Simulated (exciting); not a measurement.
The O K edge of atom 1 in Li2CO3, space group P6_3/mcm, with 1 C at 1.30 Å (terminal, site symmetry m2m), was computed at 2 levels: exchange and screened direct term (singlet BSE) and independent particles. Common settings: exciting, all-electron LAPW+lo, LDA, 3×3×3 shifted k points, 31 conduction bands, |G+q| up to 3 bohr⁻¹, full RPA screening with nempty = 59, Lorentzian half width 0.45 eV.

Energy from the Kohn–Sham onset, core level to the lowest empty state found on the meshes used; all runs on one relative scale:

```tsv
E (eV)	run 1	run 2
-6.0	0.01	0.05
-5.5	0.01	0.07
-5.0	0.01	0.10
-4.5	0.02	0.17
-4.0	0.02	0.37
-3.5	0.02	1.01
-3.0	0.02	1.10
-2.5	0.03	0.42
-2.0	0.04	0.22
-1.5	0.05	0.18
-1.0	0.07	0.25
-0.5	0.11	0.33
0.0	0.25	0.34
0.5	0.48	0.38
1.0	0.50	0.66
1.5	0.45	0.53
2.0	0.35	0.41
2.5	0.46	0.40
3.0	0.25	0.60
3.5	0.16	0.92
4.0	0.18	1.83
4.5	0.18	2.62
5.0	0.15	2.25
5.5	0.18	1.75
6.0	0.30	1.55
6.5	0.52	1.50
7.0	0.69	1.46
7.5	0.93	1.39
8.0	0.97	1.14
8.5	1.03	1.10
9.0	1.35	1.07
9.5	1.48	0.92
10.0	1.47	0.69
10.5	1.38	0.50
11.0	1.38	0.38
11.5	1.71	0.32
12.0	1.83	0.30
12.5	1.88	0.26
13.0	1.66	0.20
13.5	1.28	0.17
14.0	1.38	0.16
14.5	1.34	0.16
15.0	0.86	0.17
15.5	0.55	0.19
```

**Question.** Which run is which, and why?

Run 1: independent particles; highest local maximum in the window at 12.7 eV. Run 2: exchange and screened direct term (singlet BSE); highest local maximum in the window at 4.6 eV. The attractive direct term pulls weight down: the curves pass 0.40 at 0.3 and -3.9 eV in the order of the runs. Fine structure above the first lines is partly noise of the 27-point mesh.

Wall times in the study that this comes from, which may hold more runs than are used here (exciting, LDA, LAPW, Li2CO3, 12 atoms), on shared hosts:

| run | k-mesh | empty bands | hardware | runs | wall time |
| --- | --- | --- | --- | --- | --- |
| SCF | 4×4×3 | – | 2 MPI ranks of Intel Xeon Platinum 8488C (Sapphire Rapids) | 2 | 5 to 5.1 min each |
| core-level BSE | 3×3×3 | 31 | 2 MPI ranks of Intel Xeon Platinum 8488C (Sapphire Rapids) | 1 | 28 min |
| independent-particle core spectrum, from stored matrix elements | 3×3×3 | 31 | 2 threads of Intel Xeon Platinum 8488C (Sapphire Rapids) | 1 | 1.5 s |

Each time is that of one step. Some steps read the files of earlier runs, which need not all be listed here.

[Banner, clock and machine lines of the logs are left out without a mark of their own.]

[Logs are printed without paths, hosts, clocks, repeated set-up lines and the standing remarks that a program may print on its own settings, such as how far it seeks lower states.]

[Hosts, paths, dates, database ids (printed as entryN), source tags and the programs' standing remarks are cut or masked in the printed files.]
